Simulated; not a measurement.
# V_O (site 2) (+1) in a 48-atom cell of Li2TeO3 (C2/m)

How does the lattice of Li2TeO3 (C2/m) respond to V_O (site 2) at charge +1, and which states lie at the filling edge? The model is a cell of 48 host atoms with 1 O taken out.

Main program and level: unnamed code; plane-wave PAW DFT, LDA; relaxation and single points of a defect supercell at fixed charge in a uniform background.

**1. The structure**

The cell holds 47 atoms: 16 Li, 8 Te and 23 O. Cell: a = 10.618 Å, b = 10.618 Å, c = 13.186 Å, α = 91.9°, β = 91.9°, γ = 127.3°. It derives from Li2TeO3 (space group C2/m). Vacuum lies along c. Nearest the centre at fractional (0.329, 0.478, 0.080): Te5 at 1.86 Å, Li12 at 1.89 Å, Li37 at 1.93 Å, Li4 at 1.94 Å, Li2 at 2.79 Å, O8 at 2.81 Å, O9 at 2.84 Å, O21 at 2.87 Å. The cell carries charge +1.

Structure file:

```xyz
47
Lattice="4.7091 -9.5163 -0.0046 4.7091 9.5163 -0.0046 -0.9961 0.0000 13.1484" Properties=species:S:1:pos:R:3
Li    0.9331   -1.5007    0.8900
Li    0.9331    1.5007    0.8900
Li    2.7800   -1.5007   12.2538
Li    2.7800    1.5007   12.2538
Te    3.3060    0.0000    2.1716
Te    0.4071    0.0000   10.9722
O     2.2559    0.0000   11.2258
O     1.4571    0.0000    1.9180
O     3.7214   -1.4215    1.0463
O    -0.0083   -1.4215   12.0975
O    -0.0083    1.4215   12.0975
Li    3.2877    3.2575    0.8877
Li    3.2877    6.2588    0.8877
Li    5.1345    3.2575   12.2515
Li    5.1345    6.2588   12.2515
Te    5.6606    4.7581    2.1693
Te    2.7616    4.7581   10.9699
O     4.6105    4.7581   11.2235
O     3.8117    4.7581    1.9157
O     6.0759    3.3366    1.0440
O     2.3463    3.3366   12.0952
O     6.0759    6.1797    1.0440
O     2.3463    6.1797   12.0952
Li    3.2877   -6.2588    0.8877
Li    3.2877   -3.2575    0.8877
Li    5.1345   -6.2588   12.2515
Li    5.1345   -3.2575   12.2515
Te    5.6606   -4.7581    2.1693
Te    2.7616   -4.7581   10.9699
O     4.6105   -4.7581   11.2235
O     3.8117   -4.7581    1.9157
O     6.0759   -6.1797    1.0440
O     2.3463   -6.1797   12.0952
O     6.0759   -3.3366    1.0440
O     2.3463   -3.3366   12.0952
Li    5.6423   -1.5007    0.8854
Li    5.6423    1.5007    0.8854
Li    7.4891   -1.5007   12.2492
Li    7.4891    1.5007   12.2492
Te    8.0151    0.0000    2.1670
Te    5.1162    0.0000   10.9676
O     6.9651    0.0000   11.2212
O     6.1663    0.0000    1.9134
O     8.4305   -1.4215    1.0417
O     4.7008   -1.4215   12.0929
O     8.4305    1.4215    1.0417
O     4.7008    1.4215   12.0929
```

Screening for the image-charge correction: ε∞ = principal values (1.60, 2.10, 2.36), ε0 = principal values (1.80, 3.21, 4.27), computed on the host (DFPT, PBEsol, on the LDA cell), and a cell off the functional's own equilibrium shifts the ionic part.

The cell's shortest repeat is 9.4 Å.

The run is spin-polarised, with the moment locked to 1 μB.

**2. Relaxation, LDA**

Each atom starts 0.05 Å or so off its site in a random direction. Forces are taken at the zone centre alone. The cell holds 1 electron fewer than the neutral one, with a uniform background that keeps it neutral on the whole. The electron count is odd, so at least one spin is unpaired; this run locks the moment at 1 μB.

The input, qp1_M1.relax_smeared/input.yaml:

```yaml
crystal:
  lattice:
    - [2.35456874, -4.75814005, -0.00229975]
    - [2.35456874, 4.75814005, -0.00229975]
    - [-0.99605354, 0.0, 13.148413]
  atoms:
    - { symbol: Li, position: [0.37017764, 0.05478908, 0.06776224] }
    - { symbol: Li, position: [0.05478908, 0.37017764, 0.06776224] }
    - { symbol: Li, position: [0.94521092, 0.62982236, 0.93223776] }
    - { symbol: Li, position: [0.62982236, 0.94521092, 0.93223776] }
    - { symbol: Te, position: [0.7370288, 0.7370288, 0.16541703] }
    - { symbol: Te, position: [0.2629712, 0.2629712, 0.83458297] }
    - { symbol: O, position: [0.65969119, 0.65969119, 0.85401046] }
    - { symbol: O, position: [0.34030881, 0.34030881, 0.14598954] }
    - { symbol: O, position: [0.95651492, 0.65775926, 0.07986125] }
    - { symbol: O, position: [0.34224074, 0.04348508, 0.92013875] }
    - { symbol: O, position: [0.65775926, 0.95651492, 0.07986125] }
    - { symbol: O, position: [0.04348508, 0.34224074, 0.92013875] }
  supercell: [2, 2, 1]
  defects: [{ vacancy: 10 }]
total_charge: 1
basis:
  ecutwfc: 420
  xc_grid: 2
hamiltonian:
  xc: lda
kpoints:
  mp_grid: { grid: [1, 1, 1] }
magnetization:
  spin_polarized: true
  initial_magnetization: 1
  spin_locking: { lock_magnetization: hard }
scf:
  occupations: { method: fermi_dirac, width: 0.01 }
  max_iter: 60
output:
  forces: true
  charged_corrections:
    epsilon: [[2.36, 0.0, -0.04], [0.0, 2.1, 0.0], [-0.04, 0.0, 1.6]]
    static_epsilon: [[4.27, 0.0, -0.11], [0.0, 3.21, 0.0], [-0.11, 0.0, 1.8]]
relax:
  f_tol: 0.01
  max_steps: 80
  random_displacement: { amplitude: 0.05, seed: 7 }
checkpoint:
  write: "../qp1_M1.relax_smeared.run"
  compress: false
  write_wavefunctions: true
  write_every: 100000
```

Started as:

```sh
$ dft run input.yaml --threads 4 --pin off --max-ram 7536MiB --backend cpu --events-out ev --progress --plain --runs-dir out
```

Numbers of over 12 decimals in the logs are rounded to 6 here.

Output:

```text
[... repeated set-up lines and file paths are left out, and long positions are rounded to six places ...]
Engine: dft, x86_64-unknown-linux-gnu
Pseudopotentials: kind: paw
Pseudopotential: Li, paw, valence charge 3, recommended cutoff 420 eV (normal), Li.paw
Pseudopotential: Te, paw, valence charge 16, recommended cutoff 420 eV (normal), Te.paw
Pseudopotential: O, paw, valence charge 6, recommended cutoff 420 eV (normal), O.paw
Functional definition: SPW92
  exchange = slater_x
  correlation = pw_c
Crystal: 47 atoms, lattice volume = 1178.365 Å³
Basis set: ecut = 420 eV, 23013 PW (Γ), exchange–correlation on 144×144×180 points (8 copies of the dense FFT grid, shifted against one another)
Bands: 204, of which v1, the nominal top of the filled ones, is band 157 counted from 1 (156 counted from 0)
Symmetry: 1 space group operations
k-points: 1
Non-local potential: Li, projectors of the file, l = 0: 3, l = 1: 2, l = 2: 1
Non-local potential: Te, projectors of the file, l = 0: 2, l = 1: 2, l = 2: 2, l = 3: 2
Non-local potential: O, projectors of the file, l = 0: 2, l = 1: 2, l = 2: 1
PAW form: soft (Blöchl's): semilocal exchange-correlation on the pseudo side does not see the compensation charge
PAW frozen core: Te, regenerated for the run's functional, and the local potential with it (the file was generated under x = pbe(κ = 0.804, μ = 0.219515), c = pbe(β = 0.066725))
PAW frozen core: O, regenerated for the run's functional, and the local potential with it (the file was generated under x = pbe(κ = 0.804, μ = 0.219515), c = pbe(β = 0.066725))
PAW one-centre angular grid: Li, 110 points (default); XC on 64 Gauss nodes
PAW one-centre angular grid: Te, 590 points (default); XC on 64 Gauss nodes
PAW one-centre angular grid: O, 110 points (default); XC on 64 Gauss nodes
Initial density: superposition of atomic densities (neutral atoms scaled as one to the charged cell's electrons: chi_scale 0, normalization atom)
Starting moments: Σ|m| = 1 μB on 47 of 47 sites
Initial wavefunctions: pseudopotential atomic-orbital guess
Functional: x = slater, c = lda
SCF iter   1: F=—  HF=-70702.960510 eV  |F-HF|=—  |Δ(HF+E_count)|=         —  Δρ=5.91e-2 (↑5.79e-2 ↓5.91e-2)  dr2=2.40e2  dr2_m=1.06e-1  M=1.000 μB ∫|m|=1.044 μB  β_m=0.30  ethr=3.10e-3  ⟨swp⟩=8.0  Hψ=1820  notcnv=0  defer=40
preconditioner: auto → Resta (q_TF=auto, 2.187 Å⁻¹)  ε∞=2.2  [insulator: Δε(μ)=2.545 eV  Ē_g=12.425 eV  σ=0.010 eV  W_gap=1.00  n_scr=208 (ndim 8)  ℏωp=13.5 eV  f_vac=0.447  D(μ)=0.00/eV (n_scr^D=0)  ε∞_Penn≈2.2  vacuum switching on, ρ_ref=1.1e-2 e/Å³]
spin=Collinear: Resta preconditioning applied to the charge; magnetization (m = ρ↑ − ρ↓) channel mixes plain (no charge-response kernel on spin).
SCF iter   2: F=—  HF=-70641.818869 eV  |F-HF|=—  |Δ(HF+E_count)|=    6.11e1  Δρ=1.82e-2 (↑1.77e-2 ↓1.82e-2)  dr2=3.05e1  dr2_m=7.94e-2  M=1.000 μB ∫|m|=1.042 μB  β_m=0.36  ethr=3.10e-3  ⟨swp⟩=3.0  Hψ=828  notcnv=0  defer=85
SCF iter   3: F=—  HF=-70633.766504 eV  |F-HF|=—  |Δ(HF+E_count)|=    8.05e0  Δρ=1.13e-2 (↑1.12e-2 ↓1.13e-2)  dr2=3.32e0  dr2_m=3.98e-2  M=1.000 μB ∫|m|=1.068 μB  β_m=0.55  ethr=3.10e-3  ⟨swp⟩=4.0  Hψ=624  notcnv=0  defer=85
SCF iter   4: F=—  HF=-70632.810199 eV  |F-HF|=—  |Δ(HF+E_count)|=   9.56e-1  Δρ=3.54e-3 (↑3.21e-3 ↓3.54e-3)  dr2=6.98e-1  dr2_m=5.76e-3  M=1.000 μB ∫|m|=1.050 μB  β_m=0.56  ethr=1.06e-3  ⟨swp⟩=4.0  Hψ=629  notcnv=0  defer=85
SCF iter   5: F=—  HF=-70632.719697 eV  |F-HF|=—  |Δ(HF+E_count)|=   9.05e-2  Δρ=2.09e-3 (↑1.78e-3 ↓2.09e-3)  dr2=1.81e-1  dr2_m=1.64e-3  M=1.000 μB ∫|m|=1.045 μB  β_m=0.49  ethr=2.23e-4  ⟨swp⟩=3.5  Hψ=545  notcnv=0  defer=85
SCF iter   6: F=—  HF=-70632.695485 eV  |F-HF|=—  |Δ(HF+E_count)|=   2.42e-2  Δρ=5.79e-4 (↑5.32e-4 ↓5.79e-4)  dr2=1.60e-2  dr2_m=1.38e-4  M=1.000 μB ∫|m|=1.045 μB  β_m=0.55  ethr=5.77e-5  ⟨swp⟩=4.0  Hψ=693  notcnv=0  defer=85
SCF iter   7: F=—  HF=-70632.694330 eV  |F-HF|=—  |Δ(HF+E_count)|=   1.16e-3  Δρ=3.72e-4 (↑3.25e-4 ↓3.72e-4)  dr2=5.58e-3  dr2_m=3.96e-5  M=1.000 μB ∫|m|=1.045 μB  β_m=0.47  ethr=5.11e-6  ⟨swp⟩=3.0  Hψ=544  notcnv=0  defer=85
SCF iter   8: F=—  HF=-70632.693784 eV  |F-HF|=—  |Δ(HF+E_count)|=   5.46e-4  Δρ=8.99e-5 (↑8.02e-5 ↓8.99e-5)  dr2=4.66e-4  dr2_m=4.67e-6  M=1.000 μB ∫|m|=1.045 μB  β_m=0.61  ethr=1.78e-6  ⟨swp⟩=2.0  Hψ=533  notcnv=0  defer=85
SCF iter   9: F=—  HF=-70632.694118 eV  |F-HF|=—  |Δ(HF+E_count)|=   3.34e-4  Δρ=5.76e-5 (↑5.76e-5 ↓5.55e-5)  dr2=1.43e-4  dr2_m=5.40e-7  M=1.000 μB ∫|m|=1.045 μB  β_m=0.52  ethr=1.49e-7  ⟨swp⟩=2.0  Hψ=644  notcnv=0  defer=85
SCF iter  10: F=—  HF=-70632.694099 eV  |F-HF|=—  |Δ(HF+E_count)|=   1.87e-5  Δρ=1.65e-5 (↑1.59e-5 ↓1.65e-5)  dr2=1.43e-5  dr2_m=1.22e-7  M=1.000 μB ∫|m|=1.045 μB  β_m=0.49  ethr=4.58e-8  ⟨swp⟩=2.0  Hψ=518  notcnv=0  defer=85
SCF iter  11: F=—  HF=-70632.694097 eV  |F-HF|=—  |Δ(HF+E_count)|=   2.28e-6  Δρ=5.67e-6 (↑5.67e-6 ↓5.63e-6)  dr2=8.34e-7  dr2_m=2.68e-8  M=1.000 μB ∫|m|=1.045 μB  β_m=0.55  ethr=7.99e-10  ⟨swp⟩=4.0  Hψ=1161  notcnv=0
SCF iter  12: F=-70632.694097 eV  HF=-70632.694097 eV  |F-HF|=2.26e-7  |Δ(HF+E_count)|=   1.71e-7  Δρ=3.34e-6 (↑3.34e-6 ↓3.18e-6)  dr2=3.63e-7  dr2_m=6.07e-9  M=1.000 μB ∫|m|=1.045 μB  ethr=2.67e-10  ⟨swp⟩=3.0  Hψ=927  notcnv=0
SCF 1 converged in 12 iterations: F = -70632.694097 eV  dr2 = 3.63e-7
  greatest PAW one-centre occupation: 1.000 electrons in one spin orbital (limit 2), on the Li atom at site 12 (counted from 0), in its partial waves of l = 0
relax step   1: F+E_penalty+E_count = -70632.69409667 eV  Δ(F+E_penalty+E_count) = +0.000e0 eV  max|allowed force component| = 2.091e0 eV/Å  Δτ_max = 0.0000 Å  (12 SCF iters, dr2 threshold 2.50e-6 eV, accepted)
[... the SCF cycles and remarks between the steps are left out from here to the last step ...]
relax step   2: F+E_penalty+E_count = -70633.73305163 eV  Δ(F+E_penalty+E_count) = -1.039e0 eV  max|allowed force component| = 9.499e-1 eV/Å  Δτ_max = 0.1948 Å  (7 SCF iters, dr2 threshold 1.00e-4 eV, accepted)
relax step   3: F+E_penalty+E_count = -70634.00627323 eV  Δ(F+E_penalty+E_count) = -2.732e-1 eV  max|allowed force component| = 2.912e-1 eV/Å  Δτ_max = 0.1790 Å  (7 SCF iters, dr2 threshold 5.64e-5 eV, accepted)
relax step   4: F+E_penalty+E_count = -70634.09310312 eV  Δ(F+E_penalty+E_count) = -8.683e-2 eV  max|allowed force component| = 1.928e-1 eV/Å  Δτ_max = 0.2000 Å  (8 SCF iters, dr2 threshold 7.96e-6 eV, accepted)
relax step   5: F+E_penalty+E_count = -70634.10612890 eV  Δ(F+E_penalty+E_count) = -1.303e-2 eV  max|allowed force component| = 1.236e-1 eV/Å  Δτ_max = 0.0249 Å  (7 SCF iters, dr2 threshold 3.49e-6 eV, accepted)
relax step   6: F+E_penalty+E_count = -70634.10933842 eV  Δ(F+E_penalty+E_count) = -3.210e-3 eV  max|allowed force component| = 5.103e-2 eV/Å  Δτ_max = 0.0136 Å  (6 SCF iters, dr2 threshold 6.27e-6 eV, accepted)
relax step   7: F+E_penalty+E_count = -70634.11136231 eV  Δ(F+E_penalty+E_count) = -2.024e-3 eV  max|allowed force component| = 3.616e-2 eV/Å  Δτ_max = 0.0137 Å  (8 SCF iters, dr2 threshold 4.44e-7 eV, accepted)
relax step   8: F+E_penalty+E_count = -70634.11341553 eV  Δ(F+E_penalty+E_count) = -2.053e-3 eV  max|allowed force component| = 9.833e-3 eV/Å  Δτ_max = 0.0346 Å  (9 SCF iters, dr2 threshold 2.23e-7 eV, accepted)
relax step   9: F+E_penalty+E_count = -70634.11341553 eV  Δ(F+E_penalty+E_count) = -2.052e-9 eV  max|allowed force component| = 9.833e-3 eV/Å  Δτ_max = 0.0000 Å  (2 SCF iters, accepted)
relax step  10: F+E_penalty+E_count = -70634.11390998 eV  Δ(F+E_penalty+E_count) = -4.944e-4 eV  max|allowed force component| = 1.405e-2 eV/Å  Δτ_max = 0.0149 Å  (9 SCF iters, accepted)
relax step  11: F+E_penalty+E_count = -70634.11398535 eV  Δ(F+E_penalty+E_count) = -7.537e-5 eV  max|allowed force component| = 9.904e-3 eV/Å  Δτ_max = 0.0031 Å  (6 SCF iters, dr2 threshold 1.97e-7 eV, accepted)
iter 1 solved again at ethr=1.40e-11 eV; its pass at ethr=3.10e-3 eV (dr2=4.38e-8 eV) is discarded
SCF iter   1: F=—  HF=-70634.113985 eV  |F-HF|=—  |Δ(HF+E_count)|=         —  Δρ=1.08e-6 (↑1.08e-6 ↓1.05e-6)  dr2=4.39e-8  dr2_m=7.14e-10  M=1.000 μB ∫|m|=1.043 μB  β_m=0.30  ethr=1.40e-11  ⟨swp⟩=1.0  Hψ=1136  notcnv=0  defer=78
SCF iter   2: F=-70634.113985 eV  HF=-70634.113985 eV  |F-HF|=3.00e-9  |Δ(HF+E_count)|=   3.70e-9  Δρ=5.32e-7 (↑5.32e-7 ↓5.23e-7)  dr2=8.46e-9  dr2_m=4.30e-10  M=1.000 μB ∫|m|=1.043 μB  ethr=1.40e-11  ⟨swp⟩=3.0  Hψ=889  notcnv=0
SCF 12 converged in 2 iterations: F = -70634.113985 eV  dr2 = 8.46e-9
relax step  12: F+E_penalty+E_count = -70634.11398537 eV  Δ(F+E_penalty+E_count) = -2.254e-8 eV  max|allowed force component| = 9.915e-3 eV/Å  Δτ_max = 0.0000 Å  (2 SCF iters, accepted)
NSCF: frozen V_eff on 1 k-points
the band table was solved once a step of the walk had ended and its energy, with any forces and stress, was formed, with the checks that follow a solve (1951 applications of the Hamiltonian). They found nothing against the state; [...]
SCF converged after 2 iterations
Magnetization: 1.0000 μB (157.0000 up, 156.0000 down)
Absolute magnetization: 1.0464 μB (∫|ρ↑−ρ↓|, with the PAW one-centre terms)
Spin contamination: 0.0011 ħ² per cell (⟨S²⟩ above its minimum at these occupations)
Per-site moments (μB) at R_I (Å): [(-6.391513854601113e-5, 0.783806), (0.00192841, 0.778109), (0.00152819, 0.774509), [... 44 left out ...]
Free energy (F): -70634.113985 eV
Harris-Foulkes:  -70634.113985 eV  (|F-HF|=3.00e-9)
Internal energy: -70634.113985 eV  (E = F + TS)
E sigma→0 (E₀):  -70634.113985 eV
Fermi energy:    0.497720 (↑ 1.605501, ↓ -0.029175) eV
--- Per-component energies (eV) ---
  E_band       = -5713.488835
  E_kinetic    = 5847.112253
  E_local      = -86207.803820  (includes V_loc(G=0)·N_el)
  E_nonlocal   = -1806.992192
  E_hartree    = 41885.176619
  E_xc         = -2826.084424
  E_vxc        = -3203.175563  (∫ρ·V_xc dr)
  E_paw        = -39777.738894  (= ΣΔE_a)
  E_vpaw       = -4113.036959  (= ΣTr[D̂ρ^β])
  E_aug_tail   = 0.055546  (compensation charges beyond the density's cutoff)
  E_ewald      = 12244.502443
  E_core_change = 7.658484  (= ΣΔE_core)
  E_smearing   = -0.000000  (= −TS)
  E_closure    = -0.000000  (closes the sum)
  E_deformation_potential = 7.263988  (in the stress; not in F)
  Σ components = -70634.113985   (vs F -70634.113985, Δ=0.00e0)
--- Forces (eV/Å), atoms counted from 1 ---
  atom   1  Li    -0.00064636     0.00091310    -0.00141995
  atom   2  Li    -0.00021463    -0.00089042    -0.00103243
  [... 1 atom left out ...]
  atom   4  Li    -0.00162519    -0.00181501    -0.00081317
  atom   5  Te    -0.00098613    -0.00190825    -0.00316664
  [... 2 atoms left out ...]
  atom   8  O      0.00173711    -0.00252825     0.00248106
  atom   9  O     -0.00058949     0.00154789     0.00096594
  [... 2 atoms left out ...]
  atom  12  Li    -0.00044463     0.00203840     0.00194667
  [... 8 atoms left out ...]
  atom  21  O      0.00370055    -0.00059326     0.00119144
  [... 15 atoms left out ...]
  atom  37  Li     0.00204897     0.00027471    -0.00018864
  [... 5 atoms left out ...]
  atom  43  O      0.00337694    -0.00123195     0.00146704
  [... 3 atoms left out ...]
  atom  47  O     -0.00057582    -0.00018382     0.00070966
  max |Σ_I F_I| component: 4.95e-5 eV/Å
--- Charged-cell corrections in eV (Makov–Payne, q = +1.000 e, ε = [[4.270, 0.000, -0.110], [0.000, 3.210, 0.000], [-0.110, 0.000, 1.800]]) ---
  F (periodic)     = -70634.113985  (uncorrected; the corrections below are reported, never added to it)
  E_corr1          = +0.532165  (monopole, q²α_M/2ε̄L, of the cell on which ε is isotropic)
  F Makov-Payne    = -70633.581820  (F + E_corr1; no measured alignment; for a localised charge, not one spread in a band: unchecked)
  no potential alignment in this run, which stands beside a crystal: run the host's input off dft write-host-input, and read the two finished runs by dft place-levels (neither reads a slab, a wire or a sheet, whose cell leaves a vacuum)
--- Band table (eV) ---
  k-point 0 ↑: bands = ["-42.4586", "-42.3969", "-42.2894", "-42.0091", [... 196 left out ...] "8.2317", "8.3033", "8.4563", "8.5608"]
  k-point 0 ↓: bands = ["-42.4572", "-42.3960", "-42.2888", "-42.0050", [... 196 left out ...] "8.2429", "8.3203", "8.5053", "8.6057"]
--- Relaxed structure (12 steps of the walk, 12 accepted, 0 SCFs on fresh bases) ---
  F+E_penalty+E_count = -70634.11398537 eV   max|allowed force component| = 9.915e-3 eV/Å
  atoms:
    - { symbol: Li, position: [0.189997, 0.028873, 0.073123] }
    - { symbol: Li, position: [0.015605, 0.174607, 0.065529] }
    [... 1 atom left out ...]
    - { symbol: Li, position: [0.311360, 0.480678, 0.895569] }
    - { symbol: Te, position: [0.371578, 0.374282, 0.165769] }
    [... 2 atoms left out ...]
    - { symbol: O, position: [0.171825, 0.178276, 0.141327] }
    - { symbol: O, position: [0.481687, 0.331126, 0.083795] }
    [... 2 atoms left out ...]
    - { symbol: Li, position: [0.173468, 0.544366, 0.053125] }
    [... 8 atoms left out ...]
    - { symbol: O, position: [0.169302, 0.521495, 0.911130] }
    [... 15 atoms left out ...]
    - { symbol: Li, position: [0.575814, 0.729854, 0.055822] }
    [... 5 atoms left out ...]
    - { symbol: O, position: [0.666252, 0.664395, 0.144250] }
    [... 3 atoms left out ...]
    - { symbol: O, position: [0.519790, 0.665039, 0.915837] }
```

It took 42 s on 4 threads of AMD EPYC 9R45, shared host; peak memory 1.7 GiB; 2.6 min of CPU time.

(Part 1 of 2 ends here.)

[Logs are printed without paths, hosts, clocks, repeated set-up lines and the standing remarks that a program may print on its own settings, such as how far it seeks lower states.]

[Hosts, paths, dates, database ids (printed as entryN), source tags and the programs' standing remarks are cut or masked in the printed files.]

[A defect's name tells the site on which it was built; relaxed atoms can leave that site.]

[For some hosts the program warned that the k-mesh of the response run may be too coarse for force constants and the static dielectric constant; such warnings are not shown here.]
